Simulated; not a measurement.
## The vacancy V_B in BP (F-43m) at charge −3

One charge state (−3) of a vacancy in BP (F-43m), run in a cell of 54 host atoms with 1 B taken out.

Method: plane-wave PAW DFT, r2SCAN; relaxation and single points of a defect supercell at fixed charge in a uniform background.

## (1) Set-up

The cell holds 53 atoms: 26 B and 27 P. Cell: a = 9.912 Å, b = 9.912 Å, c = 9.912 Å, α = 60.0°, β = 60.0°, γ = 60.0°. It derives from BP (space group F-43m). Nearest the centre at fractional (0.667, 0.333, 0.667): P40 at 2.02 Å, P22 at 2.02 Å, P24 at 2.02 Å, P28 at 2.02 Å, B25 at 3.30 Å, B9 at 3.30 Å, B29 at 3.30 Å, B5 at 3.30 Å. The cell carries charge −3.

As a file:

```xyz
53
Lattice="0.0000 7.0087 7.0087 7.0087 0.0000 7.0087 7.0087 7.0087 0.0000" Properties=species:S:1:pos:R:3 pbc="T T T"
B     0.0000    0.0000    0.0000
P     3.5043    3.5043    3.5043
B     2.3362    2.3362    0.0000
P     5.8406    5.8406    3.5043
B     4.6725    4.6725    0.0000
P     8.1768    8.1768    3.5043
B     2.3362    0.0000    2.3362
P     5.8406    3.5043    5.8406
B     4.6725    2.3362    2.3362
P     8.1768    5.8406    5.8406
B     7.0087    4.6725    2.3362
P    10.5130    8.1768    5.8406
B     4.6725    0.0000    4.6725
P     8.1768    3.5043    8.1768
B     7.0087    2.3362    4.6725
P    10.5130    5.8406    8.1768
B     9.3449    4.6725    4.6725
P    12.8493    8.1768    8.1768
B     0.0000    2.3362    2.3362
P     3.5043    5.8406    5.8406
B     2.3362    4.6725    2.3362
P     5.8406    8.1768    5.8406
B     4.6725    7.0087    2.3362
P     8.1768   10.5130    5.8406
B     2.3362    2.3362    4.6725
P     5.8406    5.8406    8.1768
B     4.6725    4.6725    4.6725
P     8.1768    8.1768    8.1768
B     7.0087    7.0087    4.6725
P    10.5130   10.5130    8.1768
B     4.6725    2.3362    7.0087
P     8.1768    5.8406   10.5130
B     7.0087    4.6725    7.0087
P    10.5130    8.1768   10.5130
B     9.3449    7.0087    7.0087
P    12.8493   10.5130   10.5130
B     0.0000    4.6725    4.6725
P     3.5043    8.1768    8.1768
B     2.3362    7.0087    4.6725
P     5.8406   10.5130    8.1768
B     4.6725    9.3449    4.6725
P     8.1768   12.8493    8.1768
B     2.3362    4.6725    7.0087
P     5.8406    8.1768   10.5130
B     4.6725    7.0087    7.0087
P     8.1768   10.5130   10.5130
P    10.5130   12.8493   10.5130
B     4.6725    4.6725    9.3449
P     8.1768    8.1768   12.8493
B     7.0087    7.0087    9.3449
P    10.5130   10.5130   12.8493
B     9.3449    9.3449    9.3449
P    12.8493   12.8493   12.8493
```

Screening for the image-charge correction: ε∞ = 9.31, ε0 = 9.42, computed on the host (DFPT, PBEsol, on the r2SCAN cell), and a cell off the functional's own equilibrium shifts the ionic part.

The relaxed host is scaled by +3.0 % along all axes; the dielectric constants are those of the unstrained host.

The cell's shortest repeat is 9.9 Å.

## (2) Geometry, r2SCAN

Each atom starts 0.05 Å or so off its site in a random direction: a symmetric start keeps its symmetry, and would miss off-centre moves and Jahn–Teller distortions. Forces are taken on a 2×2×2 shifted mesh. The cell holds 3 electrons more than the neutral one, with a uniform background that keeps it neutral on the whole.

Input file qm3.relax/input.yaml:

```yaml
crystal:
  lattice:
    - [0.0, 2.33623097, 2.33623097]
    - [2.33623097, 0.0, 2.33623097]
    - [2.33623097, 2.33623097, 0.0]
  atoms:
    - { symbol: B, position: [0.0, 0.0, 0.0] }
    - { symbol: P, position: [0.75, 0.75, 0.75] }
  supercell: [3, 3, 3]
  defects: [{ vacancy: 46 }]
total_charge: -3
basis:
  ecutwfc: 500
  xc_grid: 2
hamiltonian:
  xc: r2scan
  pseudopotentials: { kind: paw, paw: { folder: soft_1 } }
kpoints:
  mp_grid: { grid: [2, 2, 2], shift: [0.5, 0.5, 0.5] }
scf:
  occupations: { method: fixed }
  max_iter: 80
output:
  forces: true
  charged_corrections: { epsilon: 9.31, static_epsilon: 9.42 }
relax:
  f_tol: 0.02
  max_steps: 80
  random_displacement: { amplitude: 0.05, seed: 1528 }
checkpoint:
  write: "../qm3.relax.run"
  compress: false
  write_wavefunctions: true
  write_every: 100000
```

The run is started by

```console
$ dft run input.yaml --threads 8 --pin off --max-ram 15073MiB --backend cpu --events-out ev --progress --plain --runs-dir out
```

Numbers of over 12 decimals in the logs are rounded to 6 here.

Log:

```text
[... repeated set-up lines and file paths are left out, and long positions are rounded to six places ...]
Engine: dft, x86_64-unknown-linux-gnu
Pseudopotentials: kind: paw
Pseudopotential: B, paw, valence charge 3, recommended cutoff 500 eV (meta_gga), soft_1/B.paw
Pseudopotential: P, paw, valence charge 5, recommended cutoff 500 eV (meta_gga), soft_1/P.paw
Functional definition: r2SCAN
  parameter k0 = 0.174
  parameter k1 = 0.065
  parameter a1 = 4.9479
  exchange = r2scan_x(k0 = k0, k1 = k1, a1 = a1)
  correlation = r2scan_c
Crystal: 53 atoms, lattice volume = 688.559 Å³
Basis set: ecut = 500 eV, 17477 PW (Γ), exchange–correlation on 150×150×150 points (8 copies of the dense FFT grid, shifted against one another)
Bands: 161, of which v1, the nominal top of the filled ones, is band 108 counted from 1 (107 counted from 0)
Symmetry: 1 space group operations
k-points: 4 of 8 (time reversal used)
Non-local potential: B, projectors of the file, l = 0: 2, l = 1: 2, l = 2: 1
Non-local potential: P, projectors of the file, l = 0: 2, l = 1: 2, l = 2: 1
PAW form: soft (Blöchl's): semilocal exchange-correlation on the pseudo side does not see the compensation charge
PAW frozen core: B, regenerated for the run's functional (the file was generated under x = pbe(κ = 0.804, μ = 0.219515), c = pbe(β = 0.066725))
PAW frozen core: P, regenerated for the run's functional (the file was generated under x = pbe(κ = 0.804, μ = 0.219515), c = pbe(β = 0.066725))
PAW one-centre angular grid: B, 302 points (default); XC on 223 of its mesh's 2233 points in the sphere
PAW one-centre angular grid: P, 302 points (default); XC on 160 Gauss nodes
Initial density: superposition of atomic densities (chi_scale 0.1, normalization cell, long waves kept (reshape's long-wave potential 0.02 eV rms))
Initial wavefunctions: pseudopotential atomic-orbital guess
Functional: x = r2scan, c = r2scan; τ floored in thin density (d = 2e-4 eV/Å³)
SCF iter   1: F=—  HF=-24567.672504 eV  |F-HF|=—  |Δ(HF+E_count)|=         —  Δρ=7.23e-2  dr2=4.11e1  dr2_τ=4.43e0  ethr=3.10e-3  ⟨swp⟩=5.8  Hψ=2398  notcnv=0  defer=198
preconditioner: auto → Resta (q_TF=auto, 2.249 Å⁻¹)  ε∞=4.6  [insulator: Δε(μ)=1.024 eV  Ē_g=11.026 eV  n_scr=136 (ndim 8)  ℏωp=20.8 eV  f_vac=0.000  ε∞_Penn≈4.6]
SCF iter   2: F=—  HF=-24560.812756 eV  |F-HF|=—  |Δ(HF+E_count)|=    6.86e0  Δρ=3.62e-2  dr2=8.60e0  dr2_τ=1.87e-1  ethr=3.10e-3  ⟨swp⟩=3.0  Hψ=1153  notcnv=0  defer=196
SCF iter   3: F=—  HF=-24560.194230 eV  |F-HF|=—  |Δ(HF+E_count)|=   6.19e-1  Δρ=8.06e-3  dr2=4.64e-1  dr2_τ=1.52e-2  ethr=3.10e-3  ⟨swp⟩=3.0  Hψ=919  notcnv=0  defer=192
SCF iter   4: F=—  HF=-24560.217055 eV  |F-HF|=—  |Δ(HF+E_count)|=   2.28e-2  Δρ=1.30e-3  dr2=1.17e-2  dr2_τ=6.63e-4  ethr=2.15e-4  ⟨swp⟩=4.0  Hψ=1121  notcnv=0  defer=204
SCF iter   5: F=—  HF=-24560.220121 eV  |F-HF|=—  |Δ(HF+E_count)|=   3.07e-3  Δρ=3.88e-4  dr2=1.85e-3  dr2_τ=6.33e-5  ethr=5.44e-6  ⟨swp⟩=3.0  Hψ=824  notcnv=0  defer=204
SCF iter   6: F=—  HF=-24560.220055 eV  |F-HF|=—  |Δ(HF+E_count)|=   6.68e-5  Δρ=7.45e-5  dr2=4.97e-5  dr2_τ=3.11e-6  ethr=8.58e-7  ⟨swp⟩=3.0  Hψ=1155  notcnv=0  defer=204
SCF iter   7: F=-24560.220059 eV  HF=-24560.220060 eV  |F-HF|=4.04e-7  |Δ(HF+E_count)|=   5.02e-6  Δρ=1.56e-5  dr2=1.95e-6  dr2_τ=1.11e-7  ethr=4.63e-9  ⟨swp⟩=6.0  Hψ=2232  notcnv=0
SCF 1 converged in 7 iterations: F = -24560.220059 eV  dr2 = 1.95e-6
  greatest PAW one-centre occupation: 0.779 electrons in one spin orbital (limit 2), on the P atom at site 23 (counted from 0), in its partial waves of l = 0
relax step   1: F+E_penalty+E_count = -24560.22005913 eV  Δ(F+E_penalty+E_count) = +0.000e0 eV  max|allowed force component| = 1.369e0 eV/Å  Δτ_max = 0.0000 Å  (7 SCF iters, dr2 threshold 1.00e-5 eV, accepted)
[... the SCF cycles and remarks between the steps are left out from here to the last step ...]
relax step   2: F+E_penalty+E_count = -24561.17384088 eV  Δ(F+E_penalty+E_count) = -9.538e-1 eV  max|allowed force component| = 7.751e-1 eV/Å  Δτ_max = 0.1160 Å  (5 SCF iters, dr2 threshold 1.00e-4 eV, accepted)
relax step   3: F+E_penalty+E_count = -24561.49669021 eV  Δ(F+E_penalty+E_count) = -3.228e-1 eV  max|allowed force component| = 3.713e-2 eV/Å  Δτ_max = 0.0770 Å  (5 SCF iters, dr2 threshold 3.75e-5 eV, accepted)
relax step   4: F+E_penalty+E_count = -24561.49669119 eV  Δ(F+E_penalty+E_count) = -9.837e-7 eV  max|allowed force component| = 3.729e-2 eV/Å  Δτ_max = 0.0000 Å  (3 SCF iters, accepted)
SCF iter   1: F=—  HF=-24561.497288 eV  |F-HF|=—  |Δ(HF+E_count)|=         —  Δρ=2.54e-4  dr2=4.00e-4  dr2_τ=2.31e-4  ethr=2.56e-6  ⟨swp⟩=5.0  Hψ=1301  notcnv=0  defer=204
SCF iter   2: F=—  HF=-24561.497418 eV  |F-HF|=—  |Δ(HF+E_count)|=   1.30e-4  Δρ=1.43e-4  dr2=1.01e-4  dr2_τ=1.04e-6  ethr=1.85e-7  ⟨swp⟩=2.8  Hψ=1102  notcnv=0  defer=204
SCF iter   3: F=—  HF=-24561.497411 eV  |F-HF|=—  |Δ(HF+E_count)|=   6.80e-6  Δρ=1.86e-5  dr2=1.76e-6  dr2_τ=9.42e-8  ethr=4.69e-8  ⟨swp⟩=2.0  Hψ=751  notcnv=0  defer=203
SCF iter   4: F=—  HF=-24561.497211 eV  |F-HF|=—  |Δ(HF+E_count)|=   2.00e-4  Δρ=4.55e-6  dr2=1.36e-7  dr2_τ=7.03e-9  ethr=8.17e-10  ⟨swp⟩=2.5  Hψ=886  notcnv=0  defer=203
SCF iter   5: F=-24561.497211 eV  HF=-24561.497211 eV  |F-HF|=8.80e-10  |Δ(HF+E_count)|=   5.44e-8  Δρ=1.09e-6  dr2=1.09e-8  dr2_τ=7.43e-10  ethr=4.63e-11  ⟨swp⟩=5.2  Hψ=1967  notcnv=0
SCF 5 converged in 5 iterations: F = -24561.497211 eV  dr2 = 1.09e-8
relax step   5: F+E_penalty+E_count = -24561.49721137 eV  Δ(F+E_penalty+E_count) = -5.202e-4 eV  max|allowed force component| = 1.592e-2 eV/Å  Δτ_max = 0.0066 Å  (5 SCF iters, accepted)
NSCF: frozen V_eff on 4 k-points
the band table was solved once a step of the walk had ended and its energy, with any forces and stress, was formed, with the checks that follow a solve (3961 applications of the Hamiltonian). They found nothing against the state; [...]
iter 1 solved again at ethr=5.05e-12 eV; its pass at ethr=3.10e-3 eV (dr2=1.09e-8 eV) is discarded
SCF iter   1: F=—  HF=-24561.497211 eV  |F-HF|=—  |Δ(HF+E_count)|=         —  Δρ=1.09e-6  dr2=1.09e-8  dr2_τ=7.44e-10  ethr=5.05e-12  ⟨swp⟩=1.0  Hψ=1800  notcnv=0
SCF iter   2: F=-24561.497211 eV  HF=-24561.497211 eV  |F-HF|=1.27e-9  |Δ(HF+E_count)|=   1.08e-9  Δρ=6.19e-7  dr2=2.81e-9  dr2_τ=5.11e-11  ethr=5.03e-12  ⟨swp⟩=3.0  Hψ=1373  notcnv=0
SCF 6 converged in 2 iterations: F = -24561.497211 eV  dr2 = 2.81e-9
NSCF: frozen V_eff on 4 k-points
the band table was solved once a step of the walk had ended and its energy, with any forces and stress, was formed, with the checks that follow a solve (2470 applications of the Hamiltonian). They found nothing against the state; [...]
SCF converged after 2 iterations
Free energy (F): -24561.497211 eV
Harris-Foulkes:  -24561.497211 eV  (|F-HF|=1.27e-9)
Internal energy: -24561.497211 eV  (E = F + TS)
E sigma→0 (E₀):  -24561.497211 eV
Fermi energy:    8.962373 eV
--- Per-component energies (eV) ---
  E_band       = 322.249835
  E_kinetic    = 3140.443339
  E_local      = -1855.831107  (includes V_loc(G=0)·N_el)
  E_nonlocal   = 1044.791508
  E_hartree    = 509.353089
  E_xc         = -2697.641819
  E_vxc        = -2886.404047  (∫ρ·V_xc dr)
  E_paw        = -17349.468251  (= ΣΔE_a)
  E_vpaw       = -271.047902  (= ΣTr[D̂ρ^β])
  E_aug_tail   = 0.000005  (compensation charges beyond the density's cutoff)
  E_vtau       = 131.591946  (kinetic-family band-sum trace: ∫τ·v_τ [+ j·A + Jᵃ·Aᵃ] dr)
  E_ewald      = -7350.211737
  E_core_change = -2.932238  (= ΣΔE_core)
  E_smearing   = -0.000000  (= −TS)
  E_closure    = 0.000000  (closes the sum)
  E_deformation_potential = -44.011671  (in the stress; not in F)
  Σ components = -24561.497211   (vs F -24561.497211, Δ=0.00e0)
--- Forces (eV/Å), atoms counted from 1 ---
  atom   1  B      0.00013747     0.00031879    -0.00153930
  atom   2  P      0.00096214     0.00284117     0.00027612
  [... 8 atoms left out ...]
  atom  11  B      0.00259850    -0.00296996    -0.00301183
  [... 10 atoms left out ...]
  atom  22  P     -0.00300227    -0.00419986    -0.00850279
  [... 1 atom left out ...]
  atom  24  P     -0.00703496    -0.00541830     0.01594002
  atom  25  B      0.00099585    -0.00656387    -0.00163522
  [... 2 atoms left out ...]
  atom  28  P      0.00231171     0.01207766    -0.00262203
  [... 8 atoms left out ...]
  atom  37  B     -0.00318293    -0.00023427     0.00118121
  [... 2 atoms left out ...]
  atom  40  P      0.01560721     0.00553003    -0.00577312
  [... 2 atoms left out ...]
  atom  43  B     -0.00407304    -0.00229088     0.00211662
  [... 6 atoms left out ...]
  atom  50  B     -0.00454645    -0.00380123     0.00220449
  [... 1 atom left out ...]
  atom  52  B     -0.00307232     0.00336434    -0.00178653
  [... 1 atom left out ...]
  max |Σ_I F_I| component: 1.32e-3 eV/Å
--- Charged-cell corrections in eV (Makov–Payne, q = -3.000 e, ε = 9.420) ---
  F (periodic)     = -24561.497211  (uncorrected; the corrections below are reported, never added to it)
  E_corr1          = +2.249949  (monopole, q²α_M/2εL)
  F Makov-Payne    = -24559.247262  (F + E_corr1; no measured alignment; for a localised charge, not one spread in a band: unchecked)
  no potential alignment in this run, which stands beside a crystal: run the host's input off dft write-host-input, and read the two finished runs by dft place-levels (neither reads a slab, a wire or a sheet, whose cell leaves a vacuum)
--- Band table (eV) ---
  k-point 0: bands = ["-7.5405", "-6.5847", "-6.0193", "-6.0191", [... 153 left out ...] "13.9509", "13.9512", "14.1616", "14.1617"]
  k-point 1: bands = ["-7.2440", "-6.8871", "-6.5945", "-6.2914", [... 153 left out ...] "13.8738", "13.9591", "14.0249", "14.1150"]
  [... further k-points left out ...]
--- Relaxed structure (5 steps of the walk, 5 accepted, 0 SCFs on fresh bases) ---
  F+E_penalty+E_count = -24561.49721137 eV   max|allowed force component| = 1.592e-2 eV/Å
  atoms:
    - { symbol: B, position: [-0.001146, 0.001187, -0.000353] }
    - { symbol: P, position: [0.247835, 0.252251, 0.248644] }
    [... 8 atoms left out ...]
    - { symbol: B, position: [0.001644, 0.330784, 0.663319] }
    [... 10 atoms left out ...]
    - { symbol: P, position: [0.584096, 0.252327, 0.584880] }
    [... 1 atom left out ...]
    - { symbol: P, position: [0.583055, 0.251262, 0.914643] }
    - { symbol: B, position: [0.336598, 0.330952, 0.002498] }
    [... 2 atoms left out ...]
    - { symbol: P, position: [0.583124, 0.581844, 0.583906] }
    [... 8 atoms left out ...]
    - { symbol: B, position: [0.662720, 0.004771, 0.002539] }
    [... 2 atoms left out ...]
    - { symbol: P, position: [0.913656, 0.251381, 0.583809] }
    [... 2 atoms left out ...]
    - { symbol: B, position: [0.662514, 0.330765, 0.002532] }
    [... 6 atoms left out ...]
    - { symbol: B, position: [0.662753, 0.669857, 0.337421] }
    [... 1 atom left out ...]
    - { symbol: B, position: [0.662537, 0.669872, 0.663352] }
    [... 1 atom left out ...]
```

Wall time 59 s (8 threads of Intel Xeon Platinum 8375C at 2.90GHz (Ice Lake), shared host); peak memory 3.3 GiB.

Step by step:

| step | energy less that of the first step (eV) | largest force component (eV/Å) |
| --- | --- | --- |
| 1 | 0.0000 | 1.3686 |
| 2 | -0.9538 | 0.7751 |
| 3 | -1.2766 | 0.0371 |
| 4 | -1.2766 | 0.0373 |
| 5 | -1.2772 | 0.0159 |

The atoms that moved most (Å, from the sites as typed, ahead of the random displacement, the mean shift of all atoms taken out):

| atom | dx | dy | dz | length |
| --- | --- | --- | --- | --- |
| B11 | -0.047 | -0.007 | -0.007 | 0.048 |
| B43 | -0.006 | -0.007 | -0.048 | 0.048 |
| B52 | -0.007 | -0.047 | -0.007 | 0.048 |
| B45 | 0.010 | 0.010 | -0.046 | 0.048 |
| B29 | -0.046 | 0.010 | 0.010 | 0.048 |
| B41 | 0.010 | -0.046 | 0.010 | 0.048 |
| B25 | -0.005 | 0.045 | 0.006 | 0.046 |
| B5 | 0.006 | -0.006 | 0.045 | 0.046 |

The largest force component ends at 0.0159 eV/Å, within the tolerance of 0.02 eV/Å. The energy fell by 1.28 eV, counted from the randomly displaced start.

Neighbours of the ideal centre at the end:

```
atom  distance (Å)
 P22         1.986
 P40         1.999
 P24         2.007
 P28         2.011
 B41         3.286
  B5         3.288
 B45         3.289
 B11         3.291
  B9         3.292
 B37         3.293
 B29         3.294
 B43         3.296
 B52         3.299
 B50         3.300
 B25         3.300
 B35         3.304
```

(Continued in part 2 of 2.)

[Logs are printed without paths, hosts, clocks, repeated set-up lines and the standing remarks that a program may print on its own settings, such as how far it seeks lower states.]

[Hosts, paths, dates, database ids (printed as entryN), source tags and the programs' standing remarks are cut or masked in the printed files.]

[A defect's name tells the site on which it was built; relaxed atoms can leave that site.]

[For some hosts the program warned that the k-mesh of the response run may be too coarse for force constants and the static dielectric constant; such warnings are not shown here.]
